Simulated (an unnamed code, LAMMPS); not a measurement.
## Amorphous 59Ga2O3-41P2O5 (mol %) (64 atoms): a reference run and its variants

Density of this cell: 3.99 g/cm³. The cell holds 64 atoms: 13 Ga, 9 P and 42 O. Cell: a = 9.175 Å, b = 9.175 Å, c = 9.175 Å, α = 90.0°, β = 90.0°, γ = 90.0°. 64 atoms (13 Fe, 9 P, 42 O) placed at random at 3.33 g/cm³, melted at 5000 K for 10 ps at fixed volume with the Morse and Coulomb pair potential with partial charges (Pedone, Malavasi, Menziani, Cormack and Segre, J. Phys. Chem. B 110, 11780 (2006)). Quenched from 5000 K to 300 K at 100 K/ps and fixed volume, held 10 ps at zero pressure, then minimised at fixed cell. Then Fe was replaced by Ga and the cell scaled by 1.005 (the potential has no terms for the new elements, so the cell is a start for a DFT relaxation).

Geometry: as in the input.

Reference run: Kohn-Sham DFT, PBE, PAW (set soft_2), plane waves (unnamed code), cutoff 420 eV, Γ point, fixed occupations.

| Property | Result |
| --- | --- |
| r.m.s. force component | 1.051 eV/Å |
| pressure | -0.6431 GPa |
| gap (highest filled to lowest empty level) | 1.763 eV |
| SCF cycles | 10 |
| time | 20 s on 4 threads of Intel Xeon Platinum 8259CL at 2.50GHz (Skylake/Cascade Lake), shared host |

Q: Estimate how much each variant changes the results, and its time and memory.
- functional PBEsol
- cutoff 500 eV
- own harder PAW set (1020 eV)
- functional BLYP
- cutoff 350 eV
- dispersion D4
- support functions medium
- functional RPBE

Differences are against the plane-wave reference (Kohn-Sham DFT, PBE, PAW (set soft_2), plane waves), whose r.m.s. force component is 1.05 eV/Å. Energies are set beside the reference only for runs with its functional, potentials and electron count. The program adds a Pulay correction for the finite basis to its stress, so pressure follows the cutoff otherwise than in a code without one. Times are for 4 threads of Intel Xeon Platinum 8259CL at 2.50GHz (Skylake/Cascade Lake), shared host. The reference's time includes ELF and grids, which some other runs skip.

```
                         run  Δ force, r.m.s. (meV/Å)  share of r.m.s. force (%)  Δ energy (meV/atom)  Δ pressure (GPa)  Δ gap (eV)  cycles     time  host memory (GiB)
                   reference                        -                          -                    -                 -           -      10     20 s                1.1
           functional PBEsol                     59.0                       5.61                    -             -4.54     -0.0441      10     12 s                1.2
               cutoff 500 eV                     1.38                      0.131                -3.70            0.0081      0.0014      10     15 s                1.4
own harder PAW set (1020 eV)                     3.69                      0.351                    -           -0.0312      0.0054      13     48 s                3.5
             functional BLYP                     49.0                       4.66                    -              2.80     -0.0097      11     13 s                1.1
               cutoff 350 eV                     9.76                      0.928                 60.3            -0.101     -0.0124      10     10 s               1.00
               dispersion D4                     11.0                       1.05                    -             -2.98           0      10     13 s                1.1
    support functions medium                     1.34                      0.127                -5.47           -0.0068      0.0014      17  3.9 min                2.4
             functional RPBE                     56.4                       5.37                    -              3.93      0.0918      10     12 s                1.1
```

Among the changes of functional, dispersion, potentials or spin set against this reference, functional PBEsol moves the forces most, by 59 meV/Å r.m.s. (5.6 %). Among numerical settings the force difference runs from 1.3 meV/Å (support functions medium) to 9.8 meV/Å (cutoff 350 eV). At 64 atoms the run with support functions medium takes roughly 12 times the time of plane waves (whose run also made extra analyses, so the like-for-like ratio is larger), in 17 SCF cycles against 10. In energy the support functions at preset levels lie below plane waves at 420 eV. Their grid holds more waves than that cutoff, so part of the difference is likely the reference's own basis error. 

[Logs are printed without paths, hosts, clocks, repeated set-up lines and the standing remarks that a program may print on its own settings, such as how far it seeks lower states.]

[Hosts, paths, dates, database ids (printed as entryN), source tags and the programs' standing remarks are cut or masked in the printed files.]
